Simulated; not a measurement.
# Br_F (+1) in a 54-atom cell of LiF (Fm-3m), part 2 of 2

Aim: the structure, spin and electronic states of Br_F in LiF (Fm-3m) with charge +1. The model is a cell of 54 host atoms with 1 F taken out and 1 Br put in.

Plane-wave PAW DFT, PBEsol; relaxation and single points of a defect supercell at fixed charge in a uniform background.

So far: Starting point; Geometry, PBEsol.

### 3. Single point

Level of this step: plane-wave PAW DFT, PBEsol; single point of a charged defect supercell on the structure relaxed with PBEsol; PAW set soft_1.

Defect states can disperse in a cell of this size, so the energy is taken again at a 2×2×2 shifted mesh, on the relaxed structure. This run also reports how far each state near the gap is spread, and the spin density at the nuclei.

The sampling is now a 2×2×2 shifted mesh.

Input file qp1_M1.point/input.yaml:

```yaml
crystal:
  checkpoint: "../qp1_M1.relax_smeared.run"
  host: checkpoint
total_charge: 1
basis:
  ecutwfc: 420
  xc_grid: 2
hamiltonian:
  xc: pbesol
  pseudopotentials: { kind: paw, paw: { folder: soft_1 }, xc_functional: pbe }
kpoints:
  mp_grid: { grid: [2, 2, 2], shift: [0.5, 0.5, 0.5] }
magnetization:
  spin_polarized: true
  initial_magnetization: 1
  spin_locking: { lock_magnetization: hard }
scf:
  occupations: { method: fermi_dirac, width: 0.01 }
  max_iter: 80
output:
  forces: true
  eigenvalues: true
  charged_corrections:
    epsilon: 2.09
    static_epsilon: 9.46
    defect_position: [0.5, 0.5, 0.5]
  eigenstates: { localisation: true }
  populations: true
  efg: {}
checkpoint:
  read: "../qp1_M1.relax_smeared.run"
  write: "../qp1_M1.point.run"
  compress: false
  write_wavefunctions: false
  write_every: 100000
```

On the command line:

```console
$ dft run input.yaml --threads 4 --pin off --max-ram 7536MiB --backend cpu --events-out ev --progress --plain --runs-dir out
```

Numbers of over 12 decimals in the logs are rounded to 6 here.

Output:

```text
[...]
crystal.checkpoint: the structure is that of <dir>, a `relax` run, at its step 9: its result, under pbesol at a charge of 1 e; 54 atoms read, 0 with a starting moment; crystal.structure_sha256 for this input is
[...]
Crystal: 54 atoms, lattice volume = 434.138 Å³
Basis set: ecut = 420 eV, 8441 PW (Γ), exchange–correlation on 120×120×120 points (8 copies of the dense FFT grid, shifted against one another)
Bands: 189, of which v1, the nominal top of the filled ones, is band 135 counted from 1 (134 counted from 0)
Symmetry: 1 space group operations
[...]
k-points: 4 of 8 (time reversal used)
[...]
Stability of the state it starts from, as read at its close in the collinear treatment: not read negative (Ritz values of 1 − χ₀K, real part plus size of imaginary part, from 1.1 to 1.2, by its mixing steps under no symmetry); [...]
Starting moments: Σ|m| = 1 μB on 54 of 54 sites; this step starts from the density that it was given
[...]
iter 1 solved again at ethr=6.91e-6 eV; its pass at ethr=3.10e-3 eV (dr2=1.86e-2 eV) is discarded
[...]
SCF iter   9: F=-29113.307536 eV  HF=-29113.307536 eV  |F-HF|=6.11e-10  |Δ(HF+E_count)|=   1.33e-9  Δρ=4.84e-7 (↑3.70e-7 ↓4.84e-7)  dr2=1.64e-9  dr2_m=1.56e-10  M=1.000 μB ∫|m|=1.061 μB  ethr=3.58e-12  ⟨swp⟩=3.0  Hψ=2947  notcnv=0
SCF 1 converged in 9 iterations: F = -29113.307536 eV  dr2 = 1.64e-9
[...]
SCF converged after 9 iterations
[...]
Magnetization: 1.0000 μB (135.0000 up, 134.0000 down)
Absolute magnetization: 1.0533 μB (∫|ρ↑−ρ↓|, with the PAW one-centre terms)
[...]
Per-site moments (μB) at R_I (Å): [(1.693257462192329e-5, 0.799353), (0.00295079, 0.811451), (5.5953683072095426e-5, 0.810733), [... 51 left out ...]
Free energy (F): -29113.307536 eV
[...]
Internal energy: -29113.307101 eV  (E = F + TS)
E sigma→0 (E₀):  -29113.307318 eV
Entropy (-TS):   -0.000434 eV (-0.008 meV/atom)
Fermi energy:    2.571472 (↑ 6.607408, ↓ 2.571472) eV
[...]
--- Forces (eV/Å), atoms counted from 1 ---
  atom   1  Li    -0.00037025    -0.00027064     0.00061780
  atom   2  F      0.01551234    -0.00526044    -0.00967712
  [... 21 atoms left out ...]
  atom  24  F     -0.00211243     0.00422626    -0.00160540
  [... 3 atoms left out ...]
  atom  28  Br     0.00101307     0.00425226    -0.00364774
  atom  29  Li     0.00019487     0.03601964     0.01676908
  atom  30  F      0.00941397    -0.00353810     0.00832342
  [... 1 atom left out ...]
  atom  32  F      0.00229918    -0.00547417     0.00240097
  atom  33  Li    -0.00861423     0.00859295     0.03853433
  [... 1 atom left out ...]
  atom  35  Li     0.02018108     0.00924820     0.00329890
  [... 9 atoms left out ...]
  atom  45  Li    -0.02183885    -0.01065963     0.00013388
  [... 1 atom left out ...]
  atom  47  Li     0.00903954    -0.01007333    -0.03565123
  [... 3 atoms left out ...]
  atom  51  Li    -0.00292510    -0.03928077    -0.01724863
  [... 3 atoms left out ...]
  max |Σ_I F_I| component: 2.60e-7 eV/Å
--- PAW observables at the nuclei: V_zz in 10²¹ V/m², potentials from the cell's mean, atoms counted from 1 ---
  [... 46 lines on atoms farther from the defect left out ...]
  atom  24  F  V_zz =    +4.463820   η = 0.3288   by run symmetry: allowed
            electrostatic potential = -734.908540 V   contact ρ = 3116.070511 e/Å³   contact ρ_s (e/Å³): all electrons +0.177782, valence +0.366301
  [... 6 lines on atoms farther from the defect left out ...]
  atom  28  Br V_zz =   +66.488558   η = 0.1033   by run symmetry: allowed
[...]
atom  29  Li V_zz =    +0.053299   η = 0.7082   by run symmetry: allowed
[...]
atom  30  F  V_zz =    +0.893351   η = 0.2514   by run symmetry: allowed
[...]
atom  32  F  V_zz =    +4.581574   η = 0.3193   by run symmetry: allowed
[...]
atom  33  Li V_zz =    +0.054091   η = 0.7638   by run symmetry: allowed
[...]
atom  35  Li V_zz =    -0.017916   η = 0.9534   by run symmetry: allowed
[...]
atom  45  Li V_zz =    -0.018230   η = 0.9457   by run symmetry: allowed
[...]
atom  47  Li V_zz =    +0.052842   η = 0.7255   by run symmetry: allowed
[...]
atom  51  Li V_zz =    +0.054870   η = 0.7409   by run symmetry: allowed
[...]
--- Charged-cell corrections in eV (Makov–Payne, q = +1.000 e, ε = 2.090 of the electrons, 9.460 with the ions) ---
[...]
E_corr1          = +1.314032  (monopole, q²α_M/2εL)
  F Makov-Payne    = n/a  (the rows are of the electrons' constant alone; dft place-levels tells what screens the charge)
[...]
--- Band table (eV; the first three rows and the last of 8) ---
[...]
[... further k-points left out ...]
--- Löwdin populations: 54 sites ---
  site symbol       q [e]    m [muB]
     0     Li      2.2164     0.0000
     1      F      7.7139     0.0031
  [... 21 atoms left out ...]
    23      F      7.6500     0.0968
  [... 3 atoms left out ...]
    27     Br      7.0049     0.6102
    28     Li      2.2392     0.0001
    29      F      7.7043     0.0202
  [... 1 atom left out ...]
    31      F      7.6482     0.0994
    32     Li      2.2393     0.0001
  [... 1 atom left out ...]
    34     Li      2.2412    -0.0012
  [... 9 atoms left out ...]
    44     Li      2.2412    -0.0012
  [... 1 atom left out ...]
    46     Li      2.2392     0.0001
  [... 3 atoms left out ...]
    50     Li      2.2393     0.0001
  [... 3 atoms left out ...]
  spilling = 0.005893 (of n_electrons = 269.000000)
```

It took 67 s on 4 threads of Arm Neoverse V1, shared host; peak memory 2 GiB.

Under PBEsol at a 2×2×2 shifted mesh the largest force component on this structure is 0.04 eV/Å.

From eigenstates.tsv, first k-point; energies on the run's zero. The participation number counts the atoms that a state is spread over, of 54; bands count from 0.

```csv
spin,band,energy (eV),occupation,participation,largest share on,share
down,128,1.259,1.00,17.6,F2,0.11
down,129,1.287,1.00,13.3,F2,0.13
down,130,1.327,1.00,17.9,F20,0.08
down,131,1.338,1.00,19.8,F8,0.07
down,132,2.347,1.00,3.9,Br28,0.48
down,133,2.530,0.98,4.1,Br28,0.46
down,134,2.778,0.00,3.6,Br28,0.49
down,135,10.897,0.00,52.2,Li19,0.03
down,136,11.695,0.00,45.4,Br28,0.05
down,137,11.931,0.00,40.3,Br28,0.06
down,138,11.985,0.00,37.3,Br28,0.06
up,129,1.268,1.00,14.7,F2,0.12
up,130,1.313,1.00,18.3,F8,0.08
up,131,1.330,1.00,19.0,F4,0.07
up,132,2.113,1.00,4.8,Br28,0.41
up,133,2.172,1.00,4.2,Br28,0.46
up,134,2.329,1.00,4.4,Br28,0.44
up,135,10.886,0.00,52.0,Li19,0.03
up,136,11.669,0.00,44.0,Br28,0.05
up,137,11.894,0.00,39.3,Br28,0.07
up,138,11.928,0.00,35.3,Br28,0.07
up,139,12.002,0.00,45.4,Li27,0.03
```

Under PBEsol at the first k-point of a 2×2×2 shifted mesh, the highest filled state is spin down, spread over 4 of 54 atoms, and the lowest empty one, 0.25 eV above it, is spin down, spread over 4 of 54 atoms.

Valence electrons by atom (Löwdin), nearest atoms first, with the excess over far atoms of the same element, which can also hold differences between inequivalent host sites (the log counts sites from 0):

```csv
atom,distance from the centre (Å),electrons,excess
Br28,0.01,7.005,-
Li45,2.29,2.241,0.024
Li35,2.29,2.241,0.024
Li47,2.31,2.239,0.022
Li29,2.32,2.239,0.022
Li51,2.32,2.239,0.022
Li33,2.32,2.239,0.022
F24,2.74,7.650,-0.067
```

The largest moments in the atoms' spheres: Br28 0.37, F32 0.10, F24 0.10, F44 0.03, F12 0.03, F40 0.02 μB.

Contact couplings A = (2/3) μ0 ge μB gN μN ρs / (2S h), for each element's most abundant magnetic isotope:

```csv
atom,isotope,distance from the centre (Å),contact spin density (e/Å³),A (MHz)
F32,19F,2.75,0.183,114.3
F24,19F,2.74,0.178,110.8
Br28,79Br,0.01,-0.216,-36.0
F44,19F,2.87,0.0246,15.3
F12,19F,2.87,0.0246,15.3
F30,19F,2.87,0.0233,14.6
F26,19F,2.88,0.0232,14.5
F40,19F,2.87,0.0190,11.9
F16,19F,2.88,0.0188,11.7
F22,19F,2.88,0.0178,11.1
```

From the caveats of place-levels on the PBEsol run of this state at a 2×2×2 shifted mesh, each cut to its opening words:

- charge +1 (1 μB): it parts from the run at its places by a charge that spreads by about 1.4 Å along one vector (1.2 Å or more is wide), by its potential at epsilon 2.09, taken [...]
- charge +1 (1 μB): its alignment with the host at atomic sites is doubtful: the cell is too small to show whether the defect's potential has decayed: take a larger one

### 4. Results

```yaml
charge: +1
total_moment: 1.00 μB, locked in the input
energy_gained_in_the_first_finished_relaxation_of_this_state_as_set_up: 3.95 eV, from the randomly displaced start
largest_displacement_from_the_ideal_sites: 0.33 Å
neighbours_of_br28: Li 2.29, Li 2.29, Li 2.32, Li 2.32, Li 2.32, Li 2.32 Å
correction_by_place_levels_image_charge_and_alignment_pbesol: 0.72 eV
move_of_br28_off_its_site: 0.00 Å
highest_filled_state_at_the_first_k_point: spin down, spread over 4 of 54 atoms
lowest_empty_state_at_the_first_k_point: 0.25 eV above it, spin down, spread over 4 of 54 atoms
largest_moment_in_an_atom_s_sphere: 0.37 μB on Br28
largest_contact_hyperfine_coupling: 114 MHz (19F, F32)
```

In words: At charge +1 the cell relaxes by 3.95 eV from its start (a figure that depends in part on that start) in its first finished relaxation; after the last one (PBEsol) atoms stand up to 0.33 Å from the ideal sites; at the first k-point the highest filled state is spread over 4 of 54 atoms and the lowest empty one lies 0.25 eV above it. place-levels (PBEsol) holds charge +1 at 1 μB, and puts (+1/0) at 1.08 eV above the valence top, with a gap of 9.06 eV. The energy fell by 3.953 eV from the randomly displaced start; against the sites as typed, Li51 ends farthest off, by 0.33 Å, once the mean shift is taken out. Against a neutral run at the same places, place-levels reads the difference in charge as wide (1.39 Å where it is widest against the cell, wide from 1.20 Å); the carrier so read can be that of either run. Fixed occupations did not converge here, and a width of 0.01 eV did. Keep in mind: the images are only 8.5 Å apart; PBEsol makes the gap too small and tends to spread out bound carriers.

[Logs are printed without paths, hosts, clocks, repeated set-up lines and the standing remarks that a program may print on its own settings, such as how far it seeks lower states.]

[Hosts, paths, dates, database ids (printed as entryN), source tags and the programs' standing remarks are cut or masked in the printed files.]

[A defect's name tells the site on which it was built; relaxed atoms can leave that site.]

[For some hosts the program warned that the k-mesh of the response run may be too coarse for force constants and the static dielectric constant; such warnings are not shown here.]
